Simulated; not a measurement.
# V_F in LiF (Fm-3m), charge −1

How does the lattice of LiF (Fm-3m) respond to V_F at charge −1, and which states lie at the filling edge? The model is a cell of 54 host atoms with 1 F taken out.

Program: an electronic-structure code. Level of theory: plane-wave PAW DFT, PBEsol and r2SCAN; relaxation and single points of a defect supercell at fixed charge in a uniform background. Results are calculated unless marked as measured.

Most raw output is cut from this account.

## (1) The starting structure

The cell holds 53 atoms: 27 Li and 26 F. Its edges and angles: a = 8.499 Å, b = 8.499 Å, c = 8.499 Å, α = 60.0°, β = 60.0°, γ = 60.0°. It derives from LiF (space group Fm-3m). Nearest the centre at fractional (0.500, 0.500, 0.500): Li28 at 2.00 Å, Li32 at 2.00 Å, Li44 at 2.00 Å, Li34 at 2.00 Å, Li50 at 2.00 Å, Li46 at 2.00 Å, F12 at 2.83 Å, F16 at 2.83 Å. The cell carries charge −1.

Structure file:

```xyz
53
Lattice="0.0000 6.0099 6.0099 6.0099 0.0000 6.0099 6.0099 6.0099 0.0000" Properties=species:S:1:pos:R:3 pbc="T T T"
Li    0.0000    0.0000    0.0000
F     2.0033    2.0033    2.0033
Li    2.0033    2.0033    0.0000
F     4.0066    4.0066    2.0033
Li    4.0066    4.0066    0.0000
F     6.0099    6.0099    2.0033
Li    2.0033    0.0000    2.0033
F     4.0066    2.0033    4.0066
Li    4.0066    2.0033    2.0033
F     6.0099    4.0066    4.0066
Li    6.0099    4.0066    2.0033
F     8.0132    6.0099    4.0066
Li    4.0066    0.0000    4.0066
F     6.0099    2.0033    6.0099
Li    6.0099    2.0033    4.0066
F     8.0132    4.0066    6.0099
Li    8.0132    4.0066    4.0066
F    10.0165    6.0099    6.0099
Li    0.0000    2.0033    2.0033
F     2.0033    4.0066    4.0066
Li    2.0033    4.0066    2.0033
F     4.0066    6.0099    4.0066
Li    4.0066    6.0099    2.0033
F     6.0099    8.0132    4.0066
Li    2.0033    2.0033    4.0066
F     4.0066    4.0066    6.0099
Li    4.0066    4.0066    4.0066
Li    6.0099    6.0099    4.0066
F     8.0132    8.0132    6.0099
Li    4.0066    2.0033    6.0099
F     6.0099    4.0066    8.0132
Li    6.0099    4.0066    6.0099
F     8.0132    6.0099    8.0132
Li    8.0132    6.0099    6.0099
F    10.0165    8.0132    8.0132
Li    0.0000    4.0066    4.0066
F     2.0033    6.0099    6.0099
Li    2.0033    6.0099    4.0066
F     4.0066    8.0132    6.0099
Li    4.0066    8.0132    4.0066
F     6.0099   10.0165    6.0099
Li    2.0033    4.0066    6.0099
F     4.0066    6.0099    8.0132
Li    4.0066    6.0099    6.0099
F     6.0099    8.0132    8.0132
Li    6.0099    8.0132    6.0099
F     8.0132   10.0165    8.0132
Li    4.0066    4.0066    8.0132
F     6.0099    6.0099   10.0165
Li    6.0099    6.0099    8.0132
F     8.0132    8.0132   10.0165
Li    8.0132    8.0132    8.0132
F    10.0165   10.0165   10.0165
```

Known beforehand: the electronic dielectric constant, 2.09, and the static one, 9.46, from a response run on this crystal (DFPT, PBEsol) at that run's own cell.

The cell's shortest repeat is 8.5 Å.

## (2) Geometry, PBEsol

Random displacements of about 0.05 Å break the site symmetry at the start, so that the relaxation can reach a distorted minimum if there is one. Forces are taken at one point at (¼, ¼, ¼). The cell holds 1 electron more than the neutral one, with a uniform background that keeps it neutral on the whole.

qm1.relax/input.yaml

```yaml
crystal:
  lattice:
    - [0.0, 2.00329385, 2.00329385]
    - [2.00329385, 0.0, 2.00329385]
    - [2.00329385, 2.00329385, 0.0]
  atoms:
    - { symbol: Li, position: [0.0, 0.0, 0.0] }
    - { symbol: F, position: [0.5, 0.5, 0.5] }
  supercell: [3, 3, 3]
  defects: [{ vacancy: 27 }]
total_charge: -1
basis:
  ecutwfc: 420
  xc_grid: 2
hamiltonian:
  xc: pbesol
  pseudopotentials: { kind: paw, paw: { folder: soft_1 }, xc_functional: pbe }
kpoints:
  mp_grid: { grid: [1, 1, 1], shift: [0.25, 0.25, 0.25] }
scf:
  occupations: { method: fixed }
  max_iter: 80
output:
  forces: true
  charged_corrections: { epsilon: 2.09, static_epsilon: 9.46 }
relax:
  f_tol: 0.02
  max_steps: 80
  random_displacement: { amplitude: 0.05, seed: 1402 }
checkpoint:
  write: "../qm1.relax.run"
  compress: false
  write_wavefunctions: true
  write_every: 100000
```

The run is started by

```console
> dft run input.yaml --threads 4 --pin off --max-ram 7536MiB --backend cpu --events-out ev --progress --plain --runs-dir out
```

Wall time 17 s (4 threads of Arm Neoverse V1, shared host); peak memory 0.78 GiB; 61 s of CPU time.

Step by step:

| step | energy less that of the first step (eV) | largest force component (eV/Å) |
| --- | --- | --- |
| 1 | 0.0000 | 0.8627 |
| 2 | -0.5324 | 0.5122 |
| 3 | -0.8237 | 0.1253 |
| 4 | -0.8421 | 0.0084 |
| 5 | -0.8421 | 0.0084 |

The atoms that moved most (Å, from the sites as typed, ahead of the random displacement, the mean shift of all atoms taken out):

| atom | dx | dy | dz | length |
| --- | --- | --- | --- | --- |
| Li50 | 0.002 | 0.003 | -0.082 | 0.082 |
| Li44 | 0.081 | -0.002 | -0.003 | 0.081 |
| Li32 | -0.002 | 0.081 | -0.002 | 0.081 |
| Li46 | 0.002 | -0.081 | 0.002 | 0.081 |
| Li28 | -0.002 | -0.003 | 0.081 | 0.081 |
| Li34 | -0.081 | 0.002 | 0.001 | 0.081 |
| F12 | 0.047 | 0.000 | -0.046 | 0.065 |
| F39 | -0.047 | 0.046 | 0.000 | 0.065 |

The largest force component ends at 0.0084 eV/Å, within the tolerance of 0.02 eV/Å. The energy fell by 0.84 eV, counted from the randomly displaced start.

The atoms nearest to the centre after the run:

| atom | distance (Å) |
| --- | --- |
| Li32 | 1.919 |
| Li44 | 1.919 |
| Li28 | 1.920 |
| Li50 | 1.924 |
| Li34 | 1.926 |
| Li46 | 1.926 |
| F26 | 2.893 |
| F10 | 2.893 |
| F22 | 2.893 |
| F31 | 2.896 |
| F16 | 2.897 |
| F24 | 2.897 |
| F43 | 2.898 |
| F12 | 2.899 |
| F39 | 2.899 |
| F33 | 2.900 |

## (3) Levels and charges at this geometry

Defect states can disperse in a cell of this size, so the energy is taken again at a 2×2×2 shifted mesh, on the relaxed structure. This run also reports how far each state near the gap is spread.

The sampling is now a 2×2×2 shifted mesh.

qm1.point/input.yaml

```yaml
crystal:
  checkpoint: "../qm1.relax.run"
  host: checkpoint
total_charge: -1
basis:
  ecutwfc: 420
  xc_grid: 2
hamiltonian:
  xc: pbesol
  pseudopotentials: { kind: paw, paw: { folder: soft_1 }, xc_functional: pbe }
kpoints:
  mp_grid: { grid: [2, 2, 2], shift: [0.5, 0.5, 0.5] }
scf:
  occupations: { method: fermi_dirac, width: 0.01 }
  max_iter: 80
output:
  forces: true
  eigenvalues: true
  charged_corrections:
    epsilon: 2.09
    static_epsilon: 9.46
    defect_position: [0.5, 0.5, 0.5]
  eigenstates: { localisation: true }
  populations: true
  band_densities: [{ bands: [v1, v1] }, { bands: [c1, c1] }]
  write_density: true
  write_potential: true
  volumetric_format: npy
checkpoint:
  read: "../qm1.relax.run"
  write: "../qm1.point.run"
  compress: false
  write_wavefunctions: false
  write_every: 100000
```

Wall time 31 s (4 threads); peak memory 1.7 GiB; 1.9 min of CPU time.

Under PBEsol at a 2×2×2 shifted mesh the largest force component on this structure is 0.05 eV/Å.

States next to the filling edge at the first k-point, on the run's own zero (eigenstates.tsv). The participation number counts the atoms that a state is spread over, of 53; bands count from 0.

| spin | band | energy (eV) | occupation | participation | largest share on | share |
| --- | --- | --- | --- | --- | --- | --- |
| both | 126 | 0.607 | 2.00 | 19.9 | F16 | 0.08 |
| both | 127 | 0.623 | 2.00 | 20.4 | F2 | 0.07 |
| both | 128 | 0.624 | 2.00 | 20.3 | F2 | 0.07 |
| both | 129 | 0.692 | 2.00 | 26.6 | F45 | 0.05 |
| both | 130 | 0.692 | 2.00 | 26.6 | F33 | 0.05 |
| both | 131 | 7.761 | 2.00 | 9.5 | Li28 | 0.13 |
| both | 132 | 10.151 | 0.00 | 48.5 | Li1 | 0.03 |
| both | 133 | 10.933 | 0.00 | 46.1 | Li46 | 0.03 |
| both | 134 | 11.233 | 0.00 | 35.8 | Li44 | 0.05 |
| both | 135 | 11.235 | 0.00 | 35.9 | Li28 | 0.05 |
| both | 136 | 11.484 | 0.00 | 48.6 | F2 | 0.03 |

Under PBEsol at the first k-point of a 2×2×2 shifted mesh, the highest filled state is spread over 9 of 53 atoms, and the lowest empty one, 2.39 eV above it, is spread over 49 of 53 atoms.

Valence electrons by atom (Löwdin), nearest atoms first, with the excess over far atoms of the same element, which can also hold differences between inequivalent host sites (the log counts sites from 0):

| atom | distance from the centre (Å) | electrons | excess |
| --- | --- | --- | --- |
| Li32 | 1.92 | 2.396 | 0.170 |
| Li44 | 1.92 | 2.396 | 0.170 |
| Li28 | 1.92 | 2.396 | 0.170 |
| Li50 | 1.92 | 2.396 | 0.170 |
| Li34 | 1.93 | 2.396 | 0.169 |
| Li46 | 1.93 | 2.396 | 0.170 |
| F26 | 2.89 | 7.732 | 0.008 |
| F10 | 2.89 | 7.732 | 0.008 |

Smooth density of the highest filled band in the ac plane at fractional y = 0.500, through the centre, with atoms of F within 0.45 Å of it.

Ten steps, logarithmic in the rise over the least value, from '0' (0.00 Å⁻³) to '9' (0.15 Å⁻³), each cell a mean:
```
122100000012211000000011
123300000013321000000001
124521000014531000000000
002575111036720000011000
000487213216850000001000
000033135542331000000000
000001356766421000000000
000013567887764210000000
000014678899876420000000
110103578999988641100111
122352478999998762353321
124686368999999874387532
123466257899999976266432
111113136789999986413111
111000014678999887520000
000000012467888876531000
000000001135677765311000
000000000012345653121000
000000000036623431375100
000110000016850110387200
000010000014631000045531
100000000113420000002432
110000000112221000000222
111000000111111000000111
```
Columns run along a (8.5 Å), rows up along c (8.5 Å). Atoms in or near the plane, at fractional coordinates: F at (0.17, 0.17), F at (0.16, 0.50), F at (0.16, 0.84), F at (0.50, 0.16), F at (0.50, 0.84), F at (0.84, 0.16), F at (0.84, 0.50), F at (0.83, 0.83).

Smooth density of the lowest empty band in the ac plane at fractional y = 0.500, through the centre, with atoms of F within 0.45 Å of it.

Ten steps, logarithmic in the rise over the least value, from '0' (0.03 × 1e-2 Å⁻³) to '9' (4.32 × 1e-2 Å⁻³), each cell a mean:
```
543345554311234444344555
422424554124224442132455
426873454258743442487445
535996355348962443489724
543786245425762344268834
554232145542110345424413
555533455554201345543224
455555556654322334444444
433445566655432233334444
311224555554432221022344
306862355554433320166423
315984134444444432179722
323785023334444544258841
333243012233455555424521
444322222223455665543213
444444433223455665555444
433344443212355655445555
421224544200135554123455
525762444235424553266345
535996244248862453389724
543797234327982454279843
554355134433561355435623
555432234432101355543224
555555444433333445555445
```
Columns run along a (8.5 Å), rows up along c (8.5 Å). Atoms in or near the plane, at fractional coordinates: F at (0.17, 0.17), F at (0.16, 0.50), F at (0.16, 0.84), F at (0.50, 0.16), F at (0.50, 0.84), F at (0.84, 0.16), F at (0.84, 0.50), F at (0.83, 0.83).

Electrostatic potential energy in the ac plane at fractional y = 0.500, through the centre, with atoms of F within 0.45 Å of it. With pseudopotentials it is smooth inside the atoms' cores, unlike the true potential.

Ten even steps from '_' (-40 eV) to '@' (11 eV), each cell a mean:
```
@@@@@@@@@@@@@@@@@@@@@@@@@@@@@@@@@@@@@@@@@@@@@@@@
@@%%**++##@@@@@@@@@@**++##@@@@@@@@@@##**%%@@@@@@
@@%%--__::##@@@@@@%%--....**@@@@@@%%==..::##@@@@
@@%%==____--%%@@@@@@++____::##@@@@%%==____::%%@@
@@@@##::__::##@@@@@@%%--__..**@@@@@@%%::__..**@@
@@@@@@%%++++%%@@@@@@@@%%**++%%@@@@@@@@%%====##@@
@@@@@@@@@@@@@@@@@@@@@@@@@@@@@@@@@@@@@@@@@@%%@@@@
@@@@@@@@@@@@@@@@@@@@@@@@@@@@@@@@@@@@@@@@@@@@@@@@
@@@@@@@@@@@@@@@@@@@@@@@@@@@@@@@@@@@@@@@@@@@@@@@@
@@%%##**%%@@@@@@@@@@@@@@@@@@@@@@@@@@%%**##@@@@@@
@@%%--..--##@@@@@@@@@@@@@@@@@@@@@@@@++..::**@@@@
@@%%--____--%%@@@@@@@@@@@@@@@@@@@@@@**____..##@@
@@@@##::__::##@@@@@@@@@@@@@@@@@@@@@@%%--__..++@@
@@@@@@##====%%@@@@@@@@@@@@@@@@@@@@@@@@%%++--**@@
@@@@@@@@@@%%@@@@@@@@@@@@@@@@@@@@@@@@@@@@@@%%@@@@
@@@@@@@@@@@@@@@@@@@@@@@@@@@@@@@@@@@@@@@@@@@@@@@@
@@@@@@@@@@@@@@@@@@@@@@@@@@@@@@@@@@@@@@@@@@@@@@@@
@@@@##**%%@@@@@@@@@@%%##%%@@@@@@@@@@%%##%%@@@@@@
@@%%==..::##@@@@@@%%==::--##@@@@@@@@++::--##@@@@
@@@@==____::%%@@@@@@==____--%%@@@@@@++____::##@@
@@@@##--__..**@@@@@@##::__..**@@@@@@%%::____++@@
@@@@@@##====##@@@@@@@@##----##@@@@@@@@##==--**@@
@@@@@@@@@@%%@@@@@@@@@@@@%%%%%%@@@@@@@@@@%%%%%%@@
@@@@@@@@@@@@@@@@@@@@@@@@@@@@@@@@@@@@@@@@@@@@@@@@
```
Columns run along a (8.5 Å; values clipped at the 3rd and 97th percentile), rows up along c (8.5 Å). Atoms in or near the plane, at fractional coordinates: F at (0.17, 0.17), F at (0.16, 0.50), F at (0.16, 0.84), F at (0.50, 0.16), F at (0.50, 0.84), F at (0.84, 0.16), F at (0.84, 0.50), F at (0.83, 0.83).

## (4) Single point, r2SCAN

r2SCAN on the same structure is run to see how far the result rests on the functional, though not on the errors that semilocal functionals share; the sampling changes too, to one point at (¼, ¼, ¼), so differences hold both changes.

The sampling is now one point at (¼, ¼, ¼).

qm1.r2scan/input.yaml

```yaml
crystal:
  checkpoint: "../qm1.relax.run"
  host: checkpoint
total_charge: -1
basis:
  ecutwfc: 500
  xc_grid: 2
hamiltonian:
  xc: r2scan
  pseudopotentials: { kind: paw, paw: { folder: soft_1 } }
kpoints:
  mp_grid: { grid: [1, 1, 1], shift: [0.25, 0.25, 0.25] }
scf:
  occupations: { method: fermi_dirac, width: 0.01 }
  max_iter: 80
output:
  forces: true
  eigenvalues: true
  charged_corrections:
    epsilon: 2.09
    static_epsilon: 9.46
    defect_position: [0.5, 0.5, 0.5]
checkpoint:
  write: "../qm1.r2scan.run"
  compress: false
  write_wavefunctions: false
  write_every: 100000
```

The job ended after 12 s (4 threads; peak memory 0.98 GiB).

Under r2SCAN at one point at (¼, ¼, ¼) the largest force component on this structure is 0.03 eV/Å. Filled and empty levels lie 2.99 eV apart, against 2.45 eV under PBEsol at the same k-points.

From the caveats of place-levels on the PBEsol run of this state at a 2×2×2 shifted mesh, each cut to its opening words:

- charge −1: its alignment with the host at atomic sites is doubtful: the cell is too small to show whether the defect's potential has decayed: take a larger one

## (5) Outcome

```json
{
  "charge": "−1",
  "total moment": "none, the run has no spin polarisation",
  "energy gained in the first finished relaxation of this state as set up": "0.84 eV, from the randomly displaced start",
  "largest displacement from the ideal sites (PBEsol)": "0.08 Å",
  "atoms nearest to the centre (PBEsol)": "Li 1.92, Li 1.92, Li 1.92, Li 1.92, Li 1.93, Li 1.93 Å",
  "correction by place-levels, image charge and alignment (PBEsol)": "0.50 eV",
  "highest filled state at the first k-point": "spread over 9 of 53 atoms",
  "lowest empty state at the first k-point": "2.39 eV above it, spread over 49 of 53 atoms"
}
```

In words: At charge −1 the cell relaxes by 0.84 eV from its start (a figure that depends in part on that start) in its first finished relaxation; after the last one (PBEsol) atoms stand up to 0.08 Å from the ideal sites; at the first k-point the highest filled state is spread over 9 of 53 atoms and the lowest empty one lies 2.39 eV above it. place-levels (PBEsol) holds charge −1 at 0 μB, and puts (0/−1) at 7.51 eV above the valence top, with a gap of 9.06 eV. The energy fell by 0.842 eV from the randomly displaced start; against the sites as typed, Li50 ends farthest off, by 0.08 Å, once the mean shift is taken out. Against a neutral run at the same places, place-levels reads the difference in charge as narrow (0.68 Å where it is widest against the cell, wide from 1.20 Å); the carrier so read can be that of either run. Limits: the images are only 8.5 Å apart; PBEsol makes the gap too small and tends to spread out bound carriers.

[Logs are printed without paths, hosts, clocks, repeated set-up lines and the standing remarks that a program may print on its own settings, such as how far it seeks lower states.]

[Hosts, paths, dates, database ids (printed as entryN), source tags and the programs' standing remarks are cut or masked in the printed files.]

[A defect's name tells the site on which it was built; relaxed atoms can leave that site.]

[For some hosts the program warned that the k-mesh of the response run may be too coarse for force constants and the static dielectric constant; such warnings are not shown here.]
